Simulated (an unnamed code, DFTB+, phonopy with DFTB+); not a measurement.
# ZnCdS2 (P-4m2): cheap methods against DFT phonons

What does a cheap method lose on the vibrations of ZnCdS2 (P-4m2)?

Main program and level: unnamed code; DFT LDA, scalar-relativistic, plane waves, PAW (first level).

## 1. Set-up

Symmetry: P-4m2, No. 115, tetragonal system. The conventional cell has a = 3.954 Å, b = 3.954 Å, c = 5.719 Å, α = 90.00°, β = 90.00°, γ = 90.00°. Nearest to Zn lie 4 S at 2.35 Å. Nearest to Cd lie 4 S at 2.53 Å. S has 2 Zn at 2.35 Å and 2 Cd at 2.53 Å nearest. Farther neighbours and most contacts between anions are not listed.

Coordinates:

```cif
data_structure
_symmetry_space_group_name_H-M 'P 1'
_symmetry_Int_Tables_number 1
_cell_length_a 3.9544
_cell_length_b 3.9544
_cell_length_c 5.7191
_cell_angle_alpha 90.000
_cell_angle_beta 90.000
_cell_angle_gamma 90.000
_cell_volume 89.43
loop_
_atom_site_label
_atom_site_type_symbol
_atom_site_fract_x
_atom_site_fract_y
_atom_site_fract_z
_atom_site_occupancy
Zn1 Zn 0.00000 0.00000 0.50000 1
Cd2 Cd 0.50000 0.50000 0.00000 1
S3 S 0.50000 0.00000 0.27642 1
S4 S 0.00000 0.50000 0.72358 1
```

## 2. A first look

A cheap run with smearing and empty bands tells whether the crystal has a gap, which sets the smearing width and the k meshes later on.

input.yaml reads:

```yaml
crystal:
  lattice:
    - [3.95435425, 0.0, 0.0]
    - [0.0, 3.95435425, 0.0]
    - [0.0, 0.0, 5.71911689]
  atoms:
    - { symbol: Zn, position: [0.0, 0.0, 0.5] }
    - { symbol: Cd, position: [0.5, 0.5, 0.0] }
    - { symbol: S, position: [0.5, 0.0, 0.27642094] }
    - { symbol: S, position: [0.0, 0.5, 0.72357906] }
kpoints:
  mp_grid: { grid: [4, 4, 4] }
hamiltonian:
  xc: lda
scf:
  occupations: { method: gaussian, width: 0.1 }
output:
  forces: true
  stress: true
  eigenvalues: true
```

Command:

```console
dft run input.yaml --threads 2 --pin off --max-ram 5120MiB --backend cpu --events-out ev --progress --plain --runs-dir out
```

Numbers of over 12 decimals in the logs are rounded to 6 here.

Log:

```text
Engine: dft, x86_64-unknown-linux-gnu
Pseudopotentials: kind: paw
Pseudopotential: Zn, paw, valence charge 12, recommended cutoff 420 eV (normal), Zn.paw
Pseudopotential: Cd, paw, valence charge 20, recommended cutoff 420 eV (normal), Cd.paw
Pseudopotential: S, paw, valence charge 6, recommended cutoff 420 eV (normal), S.paw
Functional definition: SPW92
  exchange = slater_x
  correlation = pw_c
Crystal: 4 atoms, lattice volume = 89.429 Å³
Basis set: ecut = 420 eV, 1779 PW (Γ)
Bands: 27, of which v1, the nominal top of the filled ones, is band 22 counted from 1 (21 counted from 0)
Symmetry: 8 space group operations
Space group: P-4m2 (ITA 115), of the structure as read, at distance tolerance 4.5e-5 Å
k-points: 18 of 64 (time reversal used)
Non-local potential: Zn, projectors of the file, l = 0: 2, l = 1: 2, l = 2: 3, l = 3: 1
Non-local potential: Cd, projectors of the file, l = 0: 3, l = 1: 2, l = 2: 2, l = 3: 1
[...]
E_smearing   = -0.000000  (= −TS)
  E_closure    = -0.000000  (closes the sum)
  Σ components = -13105.921227   (vs F -13105.921227, Δ=0.00e0)
--- Forces (eV/Å), atoms counted from 1 ---
  atom   1  Zn    -0.00000000     0.00000000     0.00000000
  atom   2  Cd    -0.00000000     0.00000000     0.00000000
  atom   3  S      0.00000000     0.00000000    -0.08820298
  atom   4  S      0.00000000     0.00000000     0.08820298
  max |Σ_I F_I| component: 1.39e-17 eV/Å
--- Stress (GPa, compression-positive) ---
       -3.741401       0.000000      -0.000000
        0.000000      -3.741401       0.000000
       -0.000000       0.000000      -4.304948
  P = ⅓ Tr σ = -3.9293 GPa (-39.293 kbar)
--- Band table (eV; the first three rows and the last of 18) ---
  k-point 0: bands = [... 18 lower, 4.0320, 5.9338, 6.1321, 6.1321, 7.2926, 9.5117, 10.1308, 12.4204]
  k-point 1: bands = [... 18 lower, 4.2668, 4.8764, 5.7883, 5.7883, 8.4705, 9.7143, 10.2225, 11.7633]
  k-point 2: bands = [... 18 lower, 4.6790, 4.6790, 5.2766, 5.2766, 9.7576, 9.8140, 10.6069, 10.6222]
  k-point 17: bands = [... 18 lower, 3.5078, 3.5952, 3.5952, 3.7119, 11.3233, 11.4228, 11.4228, 11.8098]
[key lines of the parts left out:]
SCF converged after 8 iterations
Free energy (F): -13105.921227 eV
Fermi energy:    6.715337 eV
```

Elapsed: 0.71 s, on 2 threads of AMD EPYC 9R45, shared host; peak memory 0.39 GiB; 1.3 s of CPU time.

Numbers from this step:

| Item | Value |
| --- | --- |
| pressure | -3.929 GPa |
| gap on the k-mesh | 1.161 eV |
| volume per atom | 22.36 Å³ |

A gap of 1.2 eV opens on this mesh, so the crystal is taken as an insulator; the start stands at -3.9 GPa.

## 3. Relaxing the cell and atoms

Harmonic phonons need atoms free of forces, and the cell at zero pressure is wanted, so the reference level first brings cell and atoms to rest.

input.yaml, the sections that differ from step 2:

```yaml
kpoints:
  mp_grid: { grid: [6, 6, 4] }
scf:
  occupations: { method: gaussian, width: 0.02 }
relax:
  adjacent_minimum: "off"
  f_tol: 0.005
  max_steps: 80
  cell: { stress_tol: 0.05 }
# crystal, hamiltonian, output: as in step 2
```

Log:

```text
[...]
Crystal: 4 atoms, lattice volume = 89.429 Å³
Basis set: ecut = 420 eV, 1779 PW (Γ)
Bands: 27, of which v1, the nominal top of the filled ones, is band 22 counted from 1 (21 counted from 0)
Symmetry: 8 space group operations
[...]
k-points: 30 of 144 (time reversal used)
[...]
SCF iter   1: F=—  HF=-13105.967559 eV  |F-HF|=—  |Δ(HF+E_count)|=         —  Δρ=7.88e-3  dr2=5.51e-2  ethr=1.77e-3  ⟨swp⟩=6.2  Hψ=3557  notcnv=0
[...]
SCF iter   8: F=-13105.949821 eV  HF=-13105.949821 eV  |F-HF|=1.37e-9  |Δ(HF+E_count)|=   6.43e-8  Δρ=2.41e-6  dr2=4.31e-9  ethr=2.27e-10  ⟨swp⟩=8.0  Hψ=3359  notcnv=0
SCF 1 converged in 8 iterations: F = -13105.949821 eV  dr2 = 4.31e-9
[...]
relax step   1: F+E_penalty+E_count = -13105.94982124 eV  Δ(F+E_penalty+E_count) = +0.000e0 eV  max|allowed force component| = 9.292e-2 eV/Å  Δτ_max = 0.0000 Å  P = -3.993 GPa  Ω = 89.429 Å³  (8 SCF iters, dr2 threshold 1.00e-7 eV, accepted)
[...]
relax step   2: F+E_penalty+E_count = -13106.01444892 eV  Δ(F+E_penalty+E_count) = -6.463e-2 eV  max|allowed force component| = 1.947e-1 eV/Å  Δτ_max = 0.0226 Å  P = -0.592 GPa  Ω = 85.015 Å³  energy of the carried Pulay correction = +8.145e-4 eV  (6 SCF iters, dr2 threshold 4.00e-7 eV, accepted)
[...]
relax step   4: F+E_penalty+E_count = -13106.01939155 eV  Δ(F+E_penalty+E_count) = -8.414e-6 eV  max|allowed force component| = 4.009e-5 eV/Å  Δτ_max = 0.0009 Å  P = -0.004 GPa  Ω = 84.282 Å³  energy of the carried Pulay correction = +9.538e-4 eV  (4 SCF iters, dr2 threshold 1.13e-8 eV, accepted)
[...]
relax step   5: F+E_penalty+E_count = -13106.01844179 eV  Δ(F+E_penalty+E_count) = +9.498e-4 eV  max|allowed force component| = 4.241e-4 eV/Å  Δτ_max = 0.0000 Å  P = -0.004 GPa  Ω = 84.282 Å³  stress off target by 5.14e-3 GPa  SCF on the basis re-selected at this cell (its energy is not comparable with the rows above)  (7 SCF iters)
basis re-selected at this cell: Δ(F+E_penalty+E_count) = +9.498e-4 eV, ΔP = -0.000 GPa vs the last step (what re-selecting the basis moved, of the pressure what is left beyond the Pulay correction that the steps carried, after the strain that the cell walked since its last selection, with what the two solves' SCF thresholds leave and, on support functions, any second-order correction that the steps lacked; it is no m [...]
SCF converged after 7 iterations
Free energy (F): -13106.018442 eV
[...]
Internal energy: -13106.018442 eV  (E = F + TS)
E sigma→0 (E₀):  -13106.018442 eV
Fermi energy:    7.629710 eV
[...]
--- Forces (eV/Å), atoms counted from 1 ---
  atom   1  Zn     0.00000000    -0.00000000     0.00000000
  atom   2  Cd     0.00000000     0.00000000     0.00000000
  atom   3  S     -0.00000000     0.00000000    -0.00042409
  atom   4  S     -0.00000000     0.00000000     0.00042409
  max |Σ_I F_I| component: 5.20e-17 eV/Å
--- Stress (GPa, compression-positive) ---
       -0.005139      -0.000000      -0.000000
       -0.000000      -0.005139       0.000000
       -0.000000       0.000000      -0.002841
  P = ⅓ Tr σ = -0.0044 GPa (-0.044 kbar)
--- Band table (eV; the first three rows and the last of 30) ---
  k-point 0: bands = [... 18 lower, 4.6274, 6.7584, 6.9518, 6.9518, 8.3074, 10.2344, 10.9614, 13.2160, ... 1 higher]
  k-point 1: bands = [... 18 lower, 4.8913, 5.7005, 6.5622, 6.5622, 9.4895, 10.4378, 11.0910, 12.5665, ... 1 higher]
  k-point 2: bands = [... 18 lower, 5.3637, 5.3637, 5.9766, 5.9766, 10.6930, 10.7638, 11.3596, 11.5190, ... 1 higher]
  k-point 29: bands = [... 18 lower, 4.0962, 4.1394, 4.1394, 4.3301, 12.2663, 12.2663, 12.4725, 12.8464, ... 1 higher]
--- Relaxed structure (4 steps of the walk, 4 accepted, 1 SCFs on fresh bases) ---
  F+E_penalty+E_count = -13106.01844179 eV   max|allowed force component| = 4.241e-4 eV/Å   (the final SCF, on the basis selected at the relaxed cell)
  cell:  # Å, volume = 84.2815 Å³
    - [3.883609, 0, 0]
    - [0, 3.883609, 0.0]
    - [0, 0.0, 5.588063]
  atoms:
    - { symbol: Zn, position: [0, 0.0, 0.500000] }
    - { symbol: Cd, position: [0.5, 0.5, 1.5166008225937895e-19] }
    - { symbol: S, position: [0.5, 0, 0.275581] }
    - { symbol: S, position: [0, 0.5, 0.724419] }
```

Wall time 5.2 s (2 threads); peak memory 0.44 GiB.

Relaxation path:

```tsv
step	energy less that of the first step (eV)	largest force component (eV/Å)	pressure (GPa)	volume (Å³)
1	0.0000	0.0929	-3.99	89.43
2	-0.0646	0.1947	-0.59	85.01
3	-0.0696	0.0098	0.06	84.21
4	-0.0696	0.0000	0.00	84.28
5*	-0.0686	0.0004	0.00	84.28
```

Relaxation steps marked * repeat the geometry before them on a plane-wave basis chosen anew for their cell, so energy and pressure can jump there.

The run keeps the 8 symmetry operations that it works with, so distortions that break them were not tested.

```tsv
conventional cell, symmetrised	before	after	change
a (Å)	3.954	3.884	-1.8 %
b (Å)	3.954	3.884	-1.8 %
c (Å)	5.719	5.588	-2.3 %
volume (Å³/atom)	22.36	21.07	-5.8 %
```

Numbers from this step:

```
pressure          : -0.004373 GPa
gap on the k-mesh : 1.356 eV
volume per atom   : 21.07 Å³
```

## 4. Tight relaxation

Linear response wants forces and stress near zero, so the relaxation is tightened. Mesh or smearing change with it, which can move the cell a little.

input.yaml reads:

```yaml
crystal:
  lattice:
    - [3.8836091612, 0.0, 0.0]
    - [0.0, 3.8836091612, 0.0]
    - [0.0, 0.0, 5.588063463]
  atoms:
    - { symbol: Zn, position: [0.0, 0.0, 0.5] }
    - { symbol: Cd, position: [0.5, 0.5, 0.0] }
    - { symbol: S, position: [0.5, 0.0, 0.2755814746] }
    - { symbol: S, position: [0.0, 0.5, 0.7244185254] }
kpoints:
  mp_grid: { grid: [8, 8, 4] }
hamiltonian:
  xc: lda
scf:
  occupations: { method: fixed }
output:
  forces: true
  stress: true
  eigenvalues: true
relax:
  adjacent_minimum: "off"
  f_tol: 0.001
  max_steps: 60
  cell: { stress_tol: 0.01 }
```

Log:

```text
[...]
Crystal: 4 atoms, lattice volume = 84.282 Å³
Basis set: ecut = 420 eV, 1675 PW (Γ)
Bands: 27, of which v1, the nominal top of the filled ones, is band 22 counted from 1 (21 counted from 0)
Symmetry: 8 space group operations
[...]
k-points: 45 of 256 (time reversal used)
[...]
SCF iter   1: F=—  HF=-13106.036853 eV  |F-HF|=—  |Δ(HF+E_count)|=         —  Δρ=7.93e-3  dr2=4.97e-2  ethr=1.77e-3  ⟨swp⟩=5.0  Hψ=4435  notcnv=0  defer=133
[...]
SCF iter   8: F=-13106.020856 eV  HF=-13106.020856 eV  |F-HF|=1.46e-9  |Δ(HF+E_count)|=   4.01e-8  Δρ=2.53e-6  dr2=4.62e-9  ethr=2.27e-10  ⟨swp⟩=9.1  Hψ=6008  notcnv=0
SCF 1 converged in 8 iterations: F = -13106.020856 eV  dr2 = 4.62e-9
[...]
relax step   1: F+E_penalty+E_count = -13106.02085596 eV  Δ(F+E_penalty+E_count) = +0.000e0 eV  max|allowed force component| = 6.036e-4 eV/Å  Δτ_max = 0.0000 Å  P = -0.008 GPa  Ω = 84.282 Å³  (8 SCF iters, dr2 threshold 1.00e-7 eV, accepted)
[...]
relax step   2: F+E_penalty+E_count = -13106.02086160 eV  Δ(F+E_penalty+E_count) = -5.637e-6 eV  max|allowed force component| = 3.436e-4 eV/Å  Δτ_max = 0.0001 Å  P = -0.002 GPa  Ω = 84.274 Å³  energy of the carried Pulay correction = +1.721e-6 eV  (5 SCF iters, dr2 threshold 8.05e-10 eV, accepted)
[...]
relax step   3: F+E_penalty+E_count = -13106.02085709 eV  Δ(F+E_penalty+E_count) = +4.507e-6 eV  max|allowed force component| = 3.428e-4 eV/Å  Δτ_max = 0.0000 Å  P = -0.002 GPa  Ω = 84.274 Å³  stress off target by 8.24e-3 GPa  SCF on the basis re-selected at this cell (its energy is not comparable with the rows above)  (6 SCF iters)
[...]
SCF converged after 6 iterations
Free energy (F): -13106.020857 eV
[...]
Internal energy: -13106.020857 eV  (E = F + TS)
E sigma→0 (E₀):  -13106.020857 eV
Fermi energy:    6.952475 eV
[...]
--- Forces (eV/Å), atoms counted from 1 ---
  atom   1  Zn     0.00000000    -0.00000000    -0.00000000
  atom   2  Cd     0.00000000     0.00000000     0.00000000
  atom   3  S     -0.00000000     0.00000000     0.00034282
  atom   4  S     -0.00000000     0.00000000    -0.00034282
  max |Σ_I F_I| component: 8.50e-17 eV/Å
--- Stress (GPa, compression-positive) ---
       -0.006968       0.000000       0.000000
        0.000000      -0.006968       0.000000
        0.000000       0.000000       0.008244
  P = ⅓ Tr σ = -0.0019 GPa (-0.019 kbar)
--- Band table (eV; the first three rows and the last of 45) ---
  k-point 0: bands = [... 18 lower, 4.6291, 6.7581, 6.9525, 6.9525, 8.3085, 10.2366, 10.9652, 13.2168, ... 1 higher]
  k-point 1: bands = [... 18 lower, 4.8928, 5.7003, 6.5630, 6.5630, 9.4902, 10.4397, 11.0943, 12.5680, ... 1 higher]
  k-point 2: bands = [... 18 lower, 5.3652, 5.3652, 5.9775, 5.9775, 10.6931, 10.7654, 11.3621, 11.5210, ... 1 higher]
  k-point 44: bands = [... 18 lower, 4.0963, 4.1400, 4.1400, 4.3296, 12.2654, 12.2654, 12.4724, 12.8447, ... 1 higher]
--- Relaxed structure (2 steps of the walk, 2 accepted, 1 SCFs on fresh bases) ---
[...]
cell:  # Å, volume = 84.2741 Å³
    - [3.882890, 0.0, 0]
    - [0.0, 3.882890, 0.0]
    - [0, 0.0, 5.589641]
  atoms:
    - { symbol: Zn, position: [0, 0.0, 0.5] }
    - { symbol: Cd, position: [0.500000, 0.500000, 0.0] }
    - { symbol: S, position: [0.500000, 0.0, 0.275562] }
    - { symbol: S, position: [0, 0.500000, 0.724438] }
```

The job ended after 4.4 s (2 threads; peak memory 0.46 GiB; 8.5 s of CPU time).

Little changed from the start: no atom moved by 0.005 Å and no cell edge by 0.1 %.

Worked out from the results:

```
pressure : -0.001897 GPa
```

The pressure is down to 0.002 GPa, small enough for phonons.

(Continued in part 2 of 4.)

[Host names and launcher messages were left out of these logs when they were recorded.]

[Logs are printed without paths, hosts, clocks, repeated set-up lines and the standing remarks that a program may print on its own settings, such as how far it seeks lower states.]

[Hosts, paths, dates, database ids (printed as entryN), source tags and the programs' standing remarks are cut or masked in the printed files.]
